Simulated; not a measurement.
# Simulated XPS, UPS and emission spectra of RbScS2, part 3 of 4

What would valence photoemission of RbScS2 look like, and what sets its shape?

DFT, r2SCAN, plane-wave PAW, default files, scalar-relativistic (the session's first sound run).

So far, pressure (GPa): step 2 (self-consistent run, DOS and bands, r2SCAN) 0.813; step 3 (with spin–orbit coupling, r2SCAN spin-orbit) 0.813.

## 4. A hybrid functional

This step: DFT, HSE06, plane-wave PAW, default files, scalar-relativistic.

Exact exchange corrects much of the semilocal gap error, at a far higher cost.

Input file input.yaml:

```yaml
crystal:
  lattice:
    - [1.91495, 1.105596898, 7.552]
    - [-1.91495, 1.105596898, 7.552]
    - [0.0, -2.211193796, 7.552]
  atoms:
    - { symbol: Rb, position: [0.0, 0.0, 0.0] }
    - { symbol: Sc, position: [0.5, 0.5, 0.5] }
    - { symbol: S, position: [0.77189, 0.77189, 0.77189] }
    - { symbol: S, position: [0.22811, 0.22811, 0.22811] }
kpoints:
  mp_grid: { grid: [6, 6, 6] }
scf:
  occupations: { method: fermi_dirac, width: 0.02 }
  n_extra_bands: 12
hamiltonian:
  xc: hse06
  pseudopotentials: { kind: paw }
output:
  forces: true
  dos:
    projected: true
    de: 0.05
    e_range: [-30, 12]
    method: { smearing: { sigma: 0.15, scheme: gaussian } }
```

Launch:

```console
> dft run input.yaml --threads 2 --pin off --max-ram 4096MiB --backend cpu --events-out ev --progress --plain --runs-dir out
```

Numbers of over 12 decimals in the logs are rounded to 6 here.

What it wrote:

```text
[...]
Crystal: 4 atoms, lattice volume = 95.933 Å³
Basis set: ecut = 420 eV, 1885 PW (Γ), FFT grids on a1−a3, a2−a3, a3, exchange–correlation on 54×54×108 points (8 copies of the dense FFT grid, shifted against one another)
Bands: 28, of which v1, the nominal top of the filled ones, is band 16 counted from 1 (15 counted from 0)
Symmetry: 12 space group operations
[...]
k-points: 32 of 216
[...]
SCF iter   1: F=—  HF=-7214.177694 eV  |F-HF|=—  |Δ(HF+E_count)|=         —  Δρ=1.23e-3  dr2=2.14e-3  ethr=1.77e-3  ⟨swp⟩=12.4  Hψ=4734  notcnv=0
[...]
SCF iter   3: F=-7214.177745 eV  HF=-7214.177802 eV  |F-HF|=5.64e-5  |Δ(HF+E_count)|=   2.68e-4  Δρ=2.92e-4  dr2=1.45e-4  ethr=4.51e-7  ⟨swp⟩=2.0  Hψ=3384  notcnv=0  defer=1
SCF 1 stopped early in 3 iterations: F = -7214.177745 eV  dr2 = 1.45e-4
[...]
Exchange kernel: α = 0.2500, screened, ω = 0.2079 Å⁻¹, Wigner–Seitz truncation, v(0) = 1046.6496 eV·Å³, q-mesh 6×6×6, nearest image of the exchange supercell L = 22.98 Å, pair-density grid 24×24×54, without the augmentation charges, whose exchange is taken in its separable form by FFT convolution over the k-point mesh (the finest that the files' search goes to), smooth part of the exact exchange by density-matrix convolution
Frozen-core exchange: fock
SCF iter   1: F=—  HF=-7218.491455 eV  |F-HF|=—  |Δ(HF+E_count)|=         —  Δρ=9.96e-3  dr2=2.07e-1  ethr=4.54e-6  ⟨swp⟩=8.9  Hψ=4755  notcnv=0
[...]
SCF iter   7: F=-7218.443649 eV  HF=-7218.443649 eV  |F-HF|=9.28e-8  |Δ(HF+E_count)|=   3.39e-6  Δρ=1.47e-5  dr2=2.29e-6  ethr=4.24e-8  ⟨swp⟩=3.1  Hψ=1561  notcnv=0
SCF 2 stopped early in 7 iterations: F = -7218.443649 eV  dr2 = 2.29e-6
  Residual-converged pass: ⟨swp⟩=4.0  Hψ=2199  notcnv=0  max |occ|·‖R‖ = 6.4e-6 eV (tolerance 6.7e-6 eV)  dr2=2.30e-6  dr2_onsite=6.24e-9  max |Δocc| = 0.0e0
hybrid outer 1: dexx = +1.316e-2 eV, tail = 1.93e-5 eV
[...]
Frozen-core exchange: fock
SCF iter   1: F=—  HF=-7218.443454 eV  |F-HF|=—  |Δ(HF+E_count)|=         —  Δρ=3.06e-5  dr2=8.44e-7  ethr=3.02e-7  ⟨swp⟩=5.4  Hψ=2456  notcnv=0
[...]
SCF iter   4: F=-7218.443454 eV  HF=-7218.443454 eV  |F-HF|=9.64e-11  |Δ(HF+E_count)|=   3.51e-9  Δρ=4.70e-7  dr2=3.99e-10  ethr=4.62e-11  ⟨swp⟩=3.4  Hψ=1917  notcnv=0  defer=1
SCF 3 converged in 4 iterations: F = -7218.443454 eV  dr2 = 3.99e-10
[...]
hybrid outer 2: dexx = +3.445e-7 eV, tail = 7.80e-9 eV, Δε = 1.46e-3 eV (about 2.99e-5 eV left of the loop's levels), ΔF = 2.27e-3 eV/Å (tail 3.43e-4)
hybrid SCF converged: 2 outer / 11 inner (+3 warm-up), last move |dexx| = 3.45e-7 eV, tail = 7.80e-9 eV
Stability not checked: this state was not tested for a lower state beside it, because the functional holds exact exchange (a hybrid, or Hartree-Fock), whose exchange loop this test does not read (fock_operator; see scf.lower_state_search)
Free energy (F): -7218.443454 eV
Frozen-core exchange: fock
[...]
Internal energy: -7218.443454 eV  (E = F + TS)
E sigma→0 (E₀):  -7218.443454 eV
Fermi energy:    7.264274 eV
[...]
--- Forces (eV/Å), atoms counted from 1 ---
  atom   1  Rb     0.00000000    -0.00000000     0.00000000
  atom   2  Sc    -0.00000000     0.00000000    -0.00000000
  atom   3  S      0.00000000     0.00000000     0.04367767
  atom   4  S      0.00000000    -0.00000000    -0.04367767
  max |Σ_I F_I| component: 2.63e-31 eV/Å
--- Band table (eV; the first three rows and the last of 32) ---
  k-point 0: bands = [... 12 lower, 3.9859, 5.5106, 5.8801, 5.8801, 9.5965, 9.6085, 9.6085, 10.5837, ... 8 higher]
  k-point 1: bands = [... 12 lower, 4.0464, 4.6739, 5.4769, 5.5010, 9.4820, 10.0779, 10.0936, 10.9554, ... 8 higher]
  k-point 2: bands = [... 12 lower, 3.7208, 4.1696, 4.8637, 5.0168, 9.1631, 10.5922, 10.7081, 11.0249, ... 8 higher]
  k-point 31: bands = [... 12 lower, 4.0235, 4.6193, 5.7914, 5.7914, 9.6327, 9.6327, 10.1085, 10.6740, ... 8 higher]
```

Run time: 57 s. Hardware: 2 threads of Arm Neoverse V2, shared host; peak memory 3.6 GiB; 1.7 min of CPU time.

Numbers from this step:

```yaml
free_energy: -7218.4435 eV
fermi_energy: 7.264 eV
gap_on_the_k_mesh: 2.766 eV
share_of_occupied_states_in_no_projected_shell: 0.0065 of the occupied states in the window
```

Maxima picked by a test of local sharpness, so broad peaks and shoulders can be missing; peaks within 0.45 eV of a curve's cut are left out. Valence peaks, by row:

```
photon energy (eV)  binding energy (eV)  height (% of the maximum within 13 eV)  main shell  its share (%)
              21.2                3.016                                   54.77        S 3p          76.87
              21.2                1.766                                     100        S 3p          61.49
              21.2                1.166                                   61.44        S 3p          80.57
              21.2               0.6158                                   30.04        S 3p          91.17
               100                12.42                                   31.02        S 3s           73.3
               100                11.07                                   27.62       Rb 4p           68.9
               100                3.016                                   56.41        S 3p          76.71
               100                1.766                                     100        S 3p           63.2
               100                1.166                                   62.69        S 3p          81.16
               100               0.6158                                   30.83        S 3p          91.33
               600                12.42                                   51.75        S 3s          66.79
               600                11.02                                     100       Rb 4p          89.78
               600                3.016                                   35.97        S 3p          89.39
               600                1.766                                   52.62        S 3p          89.25
               600                1.166                                   40.33        S 3p          93.75
               600               0.6158                                   21.66        S 3p          96.59
              1487                12.37                                   47.12        S 3s          63.75
              1487                11.02                                     100       Rb 4p          91.44
              1487                3.016                                   15.95        S 3p          85.16
              1487                1.766                                   21.57        S 3p          91.98
              1487                1.166                                    17.2        S 3p          92.88
              1487               0.6158                                   9.288        S 3p          95.15
              5415                12.42                                   49.98        S 3s          66.19
              5415                11.02                                     100       Rb 4p          90.79
              5415                3.066                                     7.2        S 3p          64.05
              5415                1.766                                   7.769        S 3p           87.6
              5415                1.166                                   6.553        S 3p          83.61
```

Spectra as before, but with a recipe of its own (widths, and in some runs the light), which changes peak heights and what is resolved: Gaussian 0.2 eV, Lorentzian 0.05 eV plus 0.05 times the binding energy, unpolarised light, analyser at 54.7°, Fermi edge at 77 K; some photon energies differ too.

The two runs compared:

```
              quantity  this run  base run  difference
gap on the k-mesh (eV)    2.7659    2.1023       0.664
```

The two runs differ clearly in the gap on the k-mesh: 2.77 eV against 2.10 eV.

## 5. With LDA

This step: DFT, LDA, plane-wave PAW, default files, scalar-relativistic.

The run is repeated with LDA on the same cell, to see how much the levels hang on the functional.

input.yaml, the sections that differ from step 4:

```yaml
kpoints:
  mp_grid: { grid: [8, 8, 8] }
  band_path:
    path:
      - [[0.0, 0.0, 0.0], [0.5, 0.5, 0.5], [0.819045, 0.180955, 0.5]]
      - [[0.5, -0.180955, 0.180955], [0.5, 0.0, 0.0], [0.0, 0.0, 0.0], [0.340477, -0.340477, 0.0]]
      - [[0.659523, 0.0, 0.340477], [0.5, 0.0, 0.5], [0.0, 0.0, 0.0]]
    npoints: 12
hamiltonian:
  xc: lda
  pseudopotentials: { kind: paw }
output:
  forces: true
  stress: true
  dos:
    projected: true
    de: 0.05
    e_range: [-30, 12]
    nscf_kmesh: { grid: [14, 14, 14] }
  fatbands: true
# crystal, scf: as in step 4
```

What it wrote:

```text
[...]
Crystal: 4 atoms, lattice volume = 95.933 Å³
Basis set: ecut = 420 eV, 1885 PW (Γ), FFT grids on a1−a3, a2−a3, a3
Bands: 28, of which v1, the nominal top of the filled ones, is band 16 counted from 1 (15 counted from 0)
Symmetry: 12 space group operations
[...]
k-points: 65 of 512
[...]
SCF iter   1: F=—  HF=-7006.087003 eV  |F-HF|=—  |Δ(HF+E_count)|=         —  Δρ=6.12e-3  dr2=4.71e-2  ethr=1.77e-3  ⟨swp⟩=6.0  Hψ=9598  notcnv=0  defer=15
[...]
SCF iter   6: F=-7006.075637 eV  HF=-7006.075637 eV  |F-HF|=4.65e-9  |Δ(HF+E_count)|=   1.02e-6  Δρ=7.31e-6  dr2=5.24e-8  ethr=3.13e-10  ⟨swp⟩=9.1  Hψ=10095  notcnv=0
SCF 1 converged in 6 iterations: F = -7006.075637 eV  dr2 = 5.24e-8
[...]
SCF converged after 6 iterations
Free energy (F): -7006.075637 eV
[...]
Internal energy: -7006.075637 eV  (E = F + TS)
E sigma→0 (E₀):  -7006.075637 eV
Fermi energy:    6.995013 eV
[...]
--- Forces (eV/Å), atoms counted from 1 ---
  atom   1  Rb    -0.00000000     0.00000000     0.00000000
  atom   2  Sc    -0.00000000     0.00000000     0.00000000
  atom   3  S      0.00000000     0.00000000     0.16047480
  atom   4  S      0.00000000    -0.00000000    -0.16047480
  max |Σ_I F_I| component: 5.57e-31 eV/Å
--- Stress (GPa, compression-positive) ---
       -3.095247       0.000000       0.000000
        0.000000      -3.095247       0.000000
        0.000000       0.000000      -3.527313
  P = ⅓ Tr σ = -3.2393 GPa (-32.393 kbar)
--- Band table (eV; the first three rows and the last of 65) ---
  k-point 0: bands = [... 12 lower, 4.4391, 5.8577, 6.2174, 6.2174, 8.5500, 8.5534, 8.5534, 9.5422, ... 8 higher]
  k-point 1: bands = [... 12 lower, 4.4800, 5.4471, 5.8742, 5.9648, 8.5234, 8.8228, 8.8363, 9.8873, ... 8 higher]
  k-point 2: bands = [... 12 lower, 4.3335, 4.5738, 5.5158, 5.6811, 8.3447, 9.2285, 9.3549, 9.9279, ... 8 higher]
  k-point 64: bands = [... 12 lower, 4.4742, 4.8706, 6.1232, 6.1232, 8.5720, 8.5720, 9.0369, 9.7292, ... 8 higher]
```

Elapsed: 17 s, on 2 threads; peak memory 0.58 GiB; 33 s of CPU time.

This step gave:

| Quantity | Value |
| --- | --- |
| free energy | -7006.0756 eV |
| Fermi energy | 6.995 eV |
| pressure | -3.239 GPa |
| gap on the k-mesh | 1.550 eV |
| share of occupied states in no projected shell | 0.0057 of the occupied states in the window |
| gap on the path | 1.550 eV |
| least direct gap on the path | 2.333 eV |

Electronic bands along the path, in eV, zero at the valence-band maximum; v1 is the highest filled band, c1 the lowest empty one:

```
     point     v4     v3     v2     v1    c1    c2    c3    c4
         Γ  -1.78  -0.36   0.00   0.00  2.33  2.34  2.34  3.33
   halfway  -1.76  -0.84  -0.05  -0.05  2.35  2.35  2.62  3.43
         T  -1.74  -1.35  -0.09  -0.09  2.35  2.35  2.82  3.51
   halfway  -1.70  -1.68  -1.00  -0.59  2.46  2.52  3.33  3.85
        H2  -2.63  -1.71  -1.46  -1.44  2.57  3.15  3.20  4.36
jump to H0  -2.63  -1.71  -1.46  -1.44  2.57  3.15  3.20  4.36
   halfway  -1.97  -1.77  -1.39  -1.37  2.39  3.22  3.23  4.16
         L  -1.54  -1.52  -1.48  -1.16  1.91  3.29  3.34  3.77
   halfway  -1.88  -1.64  -0.70  -0.54  2.13  3.01  3.14  3.71
         Γ  -1.78  -0.36   0.00   0.00  2.33  2.34  2.34  3.33
   halfway  -2.10  -1.72  -1.15  -0.65  2.53  2.79  3.34  3.83
        S0  -2.63  -1.71  -1.49  -1.41  2.57  3.16  3.20  4.31
jump to S2  -2.63  -1.71  -1.49  -1.41  2.57  3.16  3.20  4.31
   halfway  -2.05  -1.65  -1.46  -1.22  2.06  3.23  3.26  4.40
         F  -1.87  -1.62  -1.04  -1.03  1.55  3.28  3.33  4.27
   halfway  -1.84  -1.61  -0.75  -0.72  2.14  3.01  3.09  4.19
         Γ  -1.78  -0.36   0.00   0.00  2.33  2.34  2.34  3.33
```

Of the projections kept (Rb s, Rb p, Sc s, Sc d, S s, S p, not projected), the largest for each band there; the rest of the weight can lie on other orbitals:

```
point        v4        v3        v2        v1         c1         c2         c3                  c4
    Γ  S p 0.66  S p 0.96  S p 0.99  S p 0.99  Sc d 0.49  Sc d 0.96  Sc d 0.96           Rb s 0.31
    T  S p 0.65  S p 0.70  S p 0.98  S p 0.98  Sc d 0.97  Sc d 0.97  Sc d 0.75  not projected 0.61
   H2  S p 0.82  S p 0.95  S p 0.80  S p 0.81  Sc d 0.90  Sc d 0.83  Sc d 0.86           Sc d 0.63
   H0  S p 0.82  S p 0.95  S p 0.80  S p 0.81  Sc d 0.90  Sc d 0.83  Sc d 0.86           Sc d 0.63
    L  S p 0.94  S p 0.69  S p 0.73  S p 0.97  Sc d 0.82  Sc d 1.00  Sc d 0.90  not projected 0.87
    Γ  S p 0.66  S p 0.96  S p 0.99  S p 0.99  Sc d 0.49  Sc d 0.96  Sc d 0.96           Rb s 0.31
```

The DOS has structure finer than the step of the table below, so its rows give means over 2 eV, whole bins alone (the curve runs from -28.9 to 7.40 eV). Peaks (eV: height): total -27.4: 60, -26.2: 19.1, -1.7: 11.4, 3.3: 14.7; S 3p -2.8: 5.39, -1.7: 8.65, -1.1: 4.25, 4.3: 1.62; Rb 4p -11.5: 2.40, -10.1: 9.68; S 3s -11.5: 3.84, -11.1: 4.51, -10.4: 2.25, -10.0: 1.21; Sc 3d -1.7: 2.50, 2.4: 3.48, 3.3: 13.4, 4.3: 4.67.

* holds the states left over by the projection beside any projected weight of its own, shared among the starred shells. The DOS by E, zero at the valence-band maximum; means over each step; 7 of 11 lines; values in states/eV/cell:

```
E (eV)  total     S 3p   Rb 4p     S 3s   Sc 3d    Sc 4s    Rb 5s
   -26   1.00  0.00506  1.2e-4   2.5e-4  6.7e-4  0.00127   0.0239
   -24      0        0       0        0       0        0        0
   -22      0        0       0        0       0        0        0
   -20      0        0       0        0       0        0        0
   -18      0        0       0        0       0        0        0
   -16      0        0       0        0       0        0        0
   -14      0        0       0        0       0        0        0
   -12   1.95   0.0134   0.462     1.21  0.0683    0.112   0.0708
   -10   3.05   0.0396    2.47    0.483  0.0353   0.0141  0.00229
    -8      0        0       0        0       0        0        0
    -6      0        0       0        0       0        0        0
    -4  0.653    0.471       0   0.0124  0.0754   0.0701   0.0143
    -2   4.34     3.47       0   0.0360   0.612   0.0579   0.0507
     0   1.01    0.909       0  0.00442  0.0523  0.00235   0.0116
     2   1.55    0.125       0  0.00709    1.26   0.0187   0.0442
     4   4.24    0.518       0    0.122    2.61   0.0243    0.249
     6   2.36    0.114       0   0.0612   0.106    0.192    0.262
```

This run's widths, added to any smearing of the DOS itself: Gaussian 0.6 eV, Lorentzian 0.2 eV plus 0.08 an eV of depth. Table of intensity by binding energy, zero at the valence-band maximum; values in % of the maximum within 13 eV:

```
binding energy (eV)  60 eV  1486.7 eV  2150 eV  5950 eV
                 -1   1.94      0.973    0.820    0.635
                  0   10.9       4.15     3.14     1.74
                  1   61.4       19.1     14.0     6.91
                  2   79.5       18.9     13.8     7.01
                  3   49.1       15.6     12.0     7.36
                  4   8.36       3.51     2.94     2.25
                  5   2.43       2.18     2.03     1.88
                  6   1.73       2.66     2.57     2.52
                  7   1.86       4.05     3.99     3.97
                  8   2.89       7.76     7.71     7.73
                  9   7.46       23.1     23.1     23.1
                 10   27.7       91.5     91.5     91.2
                 11   31.2       72.7     72.7     74.9
                 12   16.4       33.9     33.8     35.6
                 13   4.65       10.3     10.2     10.6
                 14   2.10       4.92     4.86     5.03
                 15   1.28       3.17     3.10     3.20
                 16  0.930       2.44     2.36     2.44
                 17  0.764       2.14     2.05     2.13
                 18  0.695       2.08     1.97     2.07
                 19  0.691       2.22     2.08     2.21
                 20  0.749       2.55     2.39     2.57
                 21  0.882       3.18     2.97     3.25
                 22   1.14       4.29     4.02     4.51
                 23   1.62       6.36     6.01     6.97
                 24   2.63       10.7     10.3     12.5
                 25   5.02       21.2     20.7     26.5
                 26   10.1       42.4     40.9     51.0
                 27   15.6       59.9     52.8     49.4
                 28   12.9       47.6     40.1     30.9
```

Spectra as before, but with a recipe of its own (widths, and in some runs the light), which changes peak heights and what is resolved: Gaussian 0.6 eV, Lorentzian 0.2 eV plus 0.08 times the binding energy, unpolarised light, analyser at 60°, Fermi edge at 77 K; some photon energies differ too.

Side by side:

```
                         quantity  this run  base run  difference
             gap on the path (eV)    1.5502    2.1023      -0.552
least direct gap on the path (eV)    2.3326    2.8692      -0.537
           gap on the k-mesh (eV)    1.5502    2.1023      -0.552
```

One result that differs is the gap on the path, 1.55 eV against 2.10 eV.

At this level the gap is 1.55 eV on the path.

[end of part 3 of 4]

[Logs are printed without paths, hosts, clocks, repeated set-up lines and the standing remarks that a program may print on its own settings, such as how far it seeks lower states.]

[Hosts, paths, dates, database ids (printed as entryN), source tags and the programs' standing remarks are cut or masked in the printed files.]

[Maps of the electrostatic potential energy from the program leave out the sawtooth potential of an applied field or a dipole correction, so their vacuum need not be flat; work functions include it.]

[Peak lists hold at most the 14 tallest peaks of each spectrum; further lines can be left out.]
